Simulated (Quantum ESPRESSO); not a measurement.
**CaS (Oldhamite): functionals and potentials for phonons**

Aim: how far do the phonons of CaS (Oldhamite) hang on the functional and the potentials?

Program: Quantum ESPRESSO 7.5. Level of theory: DFT LDA, scalar-relativistic, plane waves, PseudoDojo norm-conserving pseudopotentials. Results are calculated unless marked as measured.

The database entry behind the starting cell differs from later determinations by our own check (0.1 to 0.3 % short, probably kX units), so it need not match the best structure at ambient conditions.

## (1) Set-up

The structure is cubic, space group Fm-3m (No. 225). The conventional cell has a = 5.686 Å, b = 5.686 Å, c = 5.686 Å, α = 90.00°, β = 90.00°, γ = 90.00°. Ca has 6 S at 2.84 Å nearest. Nearest to S lie 6 Ca at 2.84 Å. Farther neighbours and most contacts between anions are not listed.

Structure file:

```cif
data_structure
_symmetry_space_group_name_H-M 'Fm-3m'
_symmetry_Int_Tables_number 225
_cell_length_a 5.6860
_cell_length_b 5.6860
_cell_length_c 5.6860
_cell_angle_alpha 90.000
_cell_angle_beta 90.000
_cell_angle_gamma 90.000
_cell_volume 183.83
loop_
_atom_site_label
_atom_site_type_symbol
_atom_site_symmetry_multiplicity
_atom_site_Wyckoff_symbol
_atom_site_fract_x
_atom_site_fract_y
_atom_site_fract_z
_atom_site_occupancy
Ca1 Ca 4 a 0.00000 0.00000 0.00000 1
S1 S 4 b 0.50000 0.00000 0.00000 1
```

## (2) A first look

A cheap run with smearing and empty bands tells whether the crystal has a gap, which decides between fixed occupations and smearing later on.

The input, probe.in:

```
&CONTROL
  calculation = 'scf'
  prefix      = 'x'
  outdir      = './tmp'
  pseudo_dir  = './pseudo'
  tprnfor     = .true.
  tstress     = .true.
  verbosity   = 'high'
/
&SYSTEM
  ibrav       = 0
  nat         = 2
  ntyp        = 2
  ecutwfc     = 72.0
  occupations = 'smearing'
  smearing    = 'gaussian'
  degauss     = 0.01
/
&ELECTRONS
  conv_thr         = 1.0d-07
  mixing_beta      = 0.7
  electron_maxstep = 100
/
ATOMIC_SPECIES
 Ca     40.0780  Ca.upf
 S      32.0600  S.upf
CELL_PARAMETERS angstrom
     0.000000000    2.843000000    2.843000000
     2.843000000    0.000000000    2.843000000
     2.843000000    2.843000000    0.000000000
ATOMIC_POSITIONS crystal
 Ca     0.000000000   0.000000000   0.000000000
 S      0.500000000   0.500000000   0.500000000
K_POINTS automatic
 6 6 6 0 0 0
```

Launch:

```sh
> OMP_NUM_THREADS=1 mpirun -n 4 pw.x -nk 4 -in probe.in > probe.out
```

Output:

```text
[banners, grids, parts of the stress and lines that vanish by symmetry left out]
Program PWSCF v.7.5
     Message from routine setup:
     using ibrav=0 with symmetry is DISCOURAGED, use correct ibrav instead
[...]
kinetic-energy cutoff     =      72.0000  Ry
     charge density cutoff     =     288.0000  Ry
     scf convergence threshold =      1.0E-07
[...]
Exchange-correlation= SLA  PW   NOGX NOGC
                           (   1   4   0   0   0   0   0)
[...]
48 Sym. Ops., with inversion, found
[...]
(     0          1          0      )
                  (     0          0          1      )
[...]
( -0.0000000  1.0000000  0.0000000 )
                  ( -0.0000000  0.0000000  1.0000000 )
[...]
(     1          0         -1      )
                  (     0          0         -1      )
[...]
(  0.0000000 -1.0000000 -0.0000000 )
[...]
(    -1          1          0      )
                  (     0          1         -1      )
[...]
( -1.0000000  0.0000000 -0.0000000 )
                  ( -0.0000000  1.0000000 -0.0000000 )
[...]
number of k points=    16  Gaussian smearing, width (Ry)=  0.0100
[...]
End of self-consistent calculation
[...]
the Fermi energy is     7.0862 ev
!    total energy              =     -99.79719379 Ry
[...]
convergence has been achieved in   5 iterations
[...]
atom    1 type  1   force =    -0.00000000   -0.00000000    0.00000000
     atom    2 type  2   force =    -0.00000000   -0.00000000    0.00000000
[...]
Total force =     0.000000     Total SCF correction =     0.000000
[...]
total   stress  (Ry/bohr**3)                   (kbar)     P=      -38.68
[...]
XML data file, charge density, pseudopotentials, collected wavefunctions

   JOB DONE.
```

Run time: 4.5 s. Hardware: 4 MPI ranks of Intel Xeon at 2.70GHz, shared host.

Read from the output:

* volume per atom: 22.98 Å³
* pressure: -3.868 GPa
* gap on the k-mesh: 2.139 eV

A gap of 2.1 eV opens on this mesh, so the crystal is taken as an insulator; the start stands at -3.9 GPa.

## (3) Relaxation

The relaxation runs at a cutoff a fifth above that of the response, since stress converges more slowly with the basis than frequencies do. Forces and stress are brought to rest with tight thresholds.

The input, relax.in:

```
&CONTROL
  calculation   = 'vc-relax'
  prefix        = 'x'
  outdir        = './tmp'
  pseudo_dir    = './pseudo'
  tprnfor       = .true.
  tstress       = .true.
  forc_conv_thr = 2.0d-05
  etot_conv_thr = 1.0d-07
  nstep         = 40
/
&SYSTEM
  ibrav       = 0
  nat         = 2
  ntyp        = 2
  ecutwfc     = 86
  occupations = 'fixed'
  nbnd        = 10
/
&ELECTRONS
  conv_thr         = 1.0d-11
  mixing_beta      = 0.7
  electron_maxstep = 100
/
&IONS
/
&CELL
  press_conv_thr = 0.2
/
ATOMIC_SPECIES
 Ca     40.0780  Ca.upf
 S      32.0600  S.upf
CELL_PARAMETERS angstrom
     0.000000000    2.843000000    2.843000000
     2.843000000    0.000000000    2.843000000
     2.843000000    2.843000000    0.000000000
ATOMIC_POSITIONS crystal
 Ca     0.000000000   0.000000000   0.000000000
 S      0.500000000   0.500000000   0.500000000
K_POINTS automatic
 8 8 8 0 0 0
```

Launch:

```sh
> OMP_NUM_THREADS=1 mpirun -n 4 pw.x -nk 4 -in relax.in > relax.out
```

Output:

```text
[banners, grids, parts of the stress and lines that vanish by symmetry left out]
[banner, memory and clock lines left out]
Program PWSCF v.7.5

[...]
kinetic-energy cutoff     =      86.0000  Ry
     charge density cutoff     =     344.0000  Ry
     scf convergence threshold =      1.0E-11
[...]
energy convergence thresh.=      1.0E-07
     force convergence thresh. =      2.0E-05
     press convergence thresh. =      2.0E-01
     Exchange-correlation= SLA  PW   NOGX NOGC
                           (   1   4   0   0   0   0   0)
[...]
48 Sym. Ops., with inversion, found
[...]
number of k points=    29
[...]
c_bands:  1 eigenvalues not converged
[...]
End of self-consistent calculation
[...]
highest occupied, lowest unoccupied level (ev):     5.8594    8.0013
!    total energy              =     -99.79724928 Ry
[...]
convergence has been achieved in  11 iterations
[...]
atom    1 type  1   force =     0.00000000    0.00000000    0.00000000
     atom    2 type  2   force =     0.00000000    0.00000000   -0.00000000
     Total force =     0.000000     Total SCF correction =     0.000000
[...]
total   stress  (Ry/bohr**3)                   (kbar)     P=      -38.93
[...]
number of bfgs steps    =   0
[...]
CELL_PARAMETERS (angstrom)
[...]
ATOMIC_POSITIONS (crystal)
Ca               0.0000000000        0.0000000000        0.0000000000
S                0.5000000000        0.5000000000        0.5000000000
[...]
New effective cutoffs (rho, wfc):  347.89   87.15
[...]
End of self-consistent calculation
[...]
highest occupied, lowest unoccupied level (ev):     6.0705    8.1648
!    total energy              =     -99.79865165 Ry
[...]
convergence has been achieved in   7 iterations
[...]
atom    1 type  1   force =     0.00000000   -0.00000000    0.00000000
     atom    2 type  2   force =    -0.00000000   -0.00000000    0.00000000
     Total force =     0.000000     Total SCF correction =     0.000000
[...]
total   stress  (Ry/bohr**3)                   (kbar)     P=      -28.35
[...]
number of bfgs steps    =   1
[...]
CELL_PARAMETERS (angstrom)
[...]
ATOMIC_POSITIONS (crystal)
Ca              -0.0000000000        0.0000000000       -0.0000000000
S                0.5000000000        0.5000000000        0.5000000000
[...]
New effective cutoffs (rho, wfc):  354.95   88.91
[...]
End of self-consistent calculation
[...]
highest occupied, lowest unoccupied level (ev):     6.3990    8.4159
!    total energy              =     -99.79985679 Ry
[...]
convergence has been achieved in  10 iterations
[...]
atom    1 type  1   force =     0.00000000   -0.00000000   -0.00000000
     atom    2 type  2   force =     0.00000000   -0.00000000   -0.00000000
     Total force =     0.000000     Total SCF correction =     0.000000
[...]
total   stress  (Ry/bohr**3)                   (kbar)     P=      -10.48
[...]
number of bfgs steps    =   2
[...]
CELL_PARAMETERS (angstrom)
[...]
ATOMIC_POSITIONS (crystal)
[...]
New effective cutoffs (rho, wfc):  359.06   89.94
[...]
End of self-consistent calculation
[...]
highest occupied, lowest unoccupied level (ev):     6.5921    8.5618
!    total energy              =     -99.80002514 Ry
[...]
convergence has been achieved in  11 iterations
[...]
atom    1 type  1   force =    -0.00000000   -0.00000000    0.00000000
     atom    2 type  2   force =     0.00000000    0.00000000    0.00000000
     Total force =     0.000000     Total SCF correction =     0.000000
[...]
total   stress  (Ry/bohr**3)                   (kbar)     P=        0.83
[...]
number of bfgs steps    =   3
[...]
CELL_PARAMETERS (angstrom)
[...]
ATOMIC_POSITIONS (crystal)
[...]
New effective cutoffs (rho, wfc):  358.76   89.87
[...]
End of self-consistent calculation
[...]
highest occupied, lowest unoccupied level (ev):     6.5779    8.5511
!    total energy              =     -99.80002615 Ry
[...]
convergence has been achieved in   8 iterations
[...]
atom    1 type  1   force =     0.00000000    0.00000000   -0.00000000
     atom    2 type  2   force =    -0.00000000   -0.00000000    0.00000000
     Total force =     0.000000     Total SCF correction =     0.000000
[...]
total   stress  (Ry/bohr**3)                   (kbar)     P=       -0.02
[...]
number of bfgs steps    =   4
[...]
small trust_radius: resetting bfgs history
[...]
CELL_PARAMETERS (angstrom)
[...]
ATOMIC_POSITIONS (crystal)
[...]
New effective cutoffs (rho, wfc):  358.76   89.87
[...]
End of self-consistent calculation
[...]
highest occupied, lowest unoccupied level (ev):     6.5780    8.5512
!    total energy              =     -99.80002615 Ry
[...]
convergence has been achieved in   3 iterations
[...]
atom    1 type  1   force =     0.00000000    0.00000000   -0.00000000
     atom    2 type  2   force =     0.00000000    0.00000000    0.00000000
     Total force =     0.000000     Total SCF correction =     0.000000
[...]
total   stress  (Ry/bohr**3)                   (kbar)     P=       -0.01
[...]
bfgs converged in   6 scf cycles and   5 bfgs steps
[...]
End of BFGS Geometry Optimization
     Final enthalpy           =     -99.8000261490 Ry
     File ./tmp/x.bfgs deleted, as requested
[...]
CELL_PARAMETERS (angstrom)
[...]
ATOMIC_POSITIONS (crystal)
Ca              -0.0000000000       -0.0000000000        0.0000000000
S                0.5000000000        0.5000000000        0.5000000000
[...]
Final scf calculation at the relaxed structure.
[...]
kinetic-energy cutoff     =      86.0000  Ry
     charge density cutoff     =     344.0000  Ry
     scf convergence threshold =      1.0E-13
[...]
press convergence thresh. =      2.0E-01
     Exchange-correlation= SLA  PW   NOGX NOGC
                           (   1   4   0   0   0   0   0)
[...]
48 Sym. Ops., with inversion, found
[...]
number of k points=    29
[...]
c_bands:  2 eigenvalues not converged
     c_bands:  2 eigenvalues not converged
     c_bands:  2 eigenvalues not converged
     c_bands:  1 eigenvalues not converged
     c_bands:  1 eigenvalues not converged
     c_bands:  2 eigenvalues not converged
     c_bands:  2 eigenvalues not converged
[...]
End of self-consistent calculation
[...]
highest occupied, lowest unoccupied level (ev):     6.5780    8.5512
!    total energy              =     -99.80002373 Ry
[...]
convergence has been achieved in  13 iterations
[...]
atom    1 type  1   force =     0.00000000    0.00000000    0.00000000
     atom    2 type  2   force =    -0.00000000   -0.00000000    0.00000000
     Total force =     0.000000     Total SCF correction =     0.000000
[...]
total   stress  (Ry/bohr**3)                   (kbar)     P=       -0.02
[...]
XML data file, charge density, pseudopotentials, collected wavefunctions
```

Wall time 46 s (4 MPI ranks).

The steps of the relaxation:

| step | energy less that of the first step (eV) | largest force (eV/Å) | pressure (GPa) | volume (Å³) |
| --- | --- | --- | --- | --- |
| 1 | 0.0000 | 0.0000 | -3.89 | 45.96 |
| 2 | -0.0191 | 0.0000 | -2.83 | 45.05 |
| 3 | -0.0355 | 0.0000 | -1.05 | 43.71 |
| 4 | -0.0378 | 0.0000 | 0.08 | 42.97 |
| 5 | -0.0378 | 0.0000 | 0.00 | 43.02 |
| 6 | -0.0378 | 0.0000 | 0.00 | 43.02 |
| 7 | -0.0377 | 0.0000 | 0.00 | 43.02 |

```
conventional cell, symmetrised  before  after  change
                         a (Å)   5.686  5.562  -2.2 %
                         b (Å)   5.686  5.562  -2.2 %
                         c (Å)   5.686  5.562  -2.2 %
              volume (Å³/atom)   22.98  21.51  -6.4 %
```

The relaxed structure:

```xyz
2
Lattice="0.0000 2.7811 2.7811 2.7811 0.0000 2.7811 2.7811 2.7811 0.0000" Properties=species:S:1:pos:R:3 pbc="T T T"
Ca    0.0000    0.0000    0.0000
S     2.7811    2.7811    2.7811
```

The last row of the table of steps is pw.x's closing run on a basis chosen anew for the final cell, so its energy can jump.

Read from the output:

* volume per atom: 21.51 Å³
* pressure: -0.002 GPa
* gap on the k-mesh: 1.973 eV

The volume changes by -6.4 % from the cell with which this run began.

## (4) Ground state

Perturbation theory inherits every error of the wavefunctions, so the threshold is set near the limit of the arithmetic. With a gap, occupations are fixed, which also allows the response to an electric field.

The input, scf.in:

```
&CONTROL
  calculation = 'scf'
  prefix      = 'x'
  outdir      = './tmp'
  pseudo_dir  = './pseudo'
  tprnfor     = .true.
  tstress     = .true.
/
&SYSTEM
  ibrav       = 0
  nat         = 2
  ntyp        = 2
  ecutwfc     = 72.0
  occupations = 'fixed'
  nbnd        = 10
/
&ELECTRONS
  conv_thr         = 1.0d-12
  mixing_beta      = 0.7
  electron_maxstep = 100
/
ATOMIC_SPECIES
 Ca     40.0780  Ca.upf
 S      32.0600  S.upf
CELL_PARAMETERS angstrom
     0.000000000    2.781100291    2.781100291
     2.781100291    0.000000000    2.781100291
     2.781100291    2.781100291    0.000000000
ATOMIC_POSITIONS crystal
 Ca     0.000000000   0.000000000   0.000000000
 S      0.500000000   0.500000000   0.500000000
K_POINTS automatic
 8 8 8 0 0 0
```

Launch:

```sh
> OMP_NUM_THREADS=1 mpirun -n 4 pw.x -nk 4 -in scf.in > scf.out
```

Output:

```text
[banners, grids, parts of the stress and lines that vanish by symmetry left out]
[banner, memory and clock lines left out]
Program PWSCF v.7.5

[...]
kinetic-energy cutoff     =      72.0000  Ry
     charge density cutoff     =     288.0000  Ry
     scf convergence threshold =      1.0E-12
[...]
Exchange-correlation= SLA  PW   NOGX NOGC
                           (   1   4   0   0   0   0   0)
[...]
48 Sym. Ops., with inversion, found
[...]
number of k points=    29
[...]
c_bands:  1 eigenvalues not converged
[...]
End of self-consistent calculation
[...]
highest occupied, lowest unoccupied level (ev):     6.5780    8.5512
!    total energy              =     -99.80001574 Ry
[...]
convergence has been achieved in  13 iterations
[...]
atom    1 type  1   force =     0.00000000    0.00000000    0.00000000
     atom    2 type  2   force =     0.00000000   -0.00000000    0.00000000
     Total force =     0.000000     Total SCF correction =     0.000000
[...]
total   stress  (Ry/bohr**3)                   (kbar)     P=       -0.03
[...]
XML data file, charge density, pseudopotentials, collected wavefunctions
```

The job ended after 11 s (4 MPI ranks; 42 s of CPU time).

Read from the output:

| Quantity | Value |
| --- | --- |
| pressure | -0.003000 GPa |

The cell stands at -0.0030 GPa, close enough for phonons.

[end of part 1 of 4]

[Host names and launcher messages were left out of these logs when they were recorded.]

[Logs are printed without paths, hosts, clocks, repeated set-up lines and the standing remarks that a program may print on its own settings, such as how far it seeks lower states.]

[Hosts, paths, dates, database ids (printed as entryN), source tags and the programs' standing remarks are cut or masked in the printed files.]
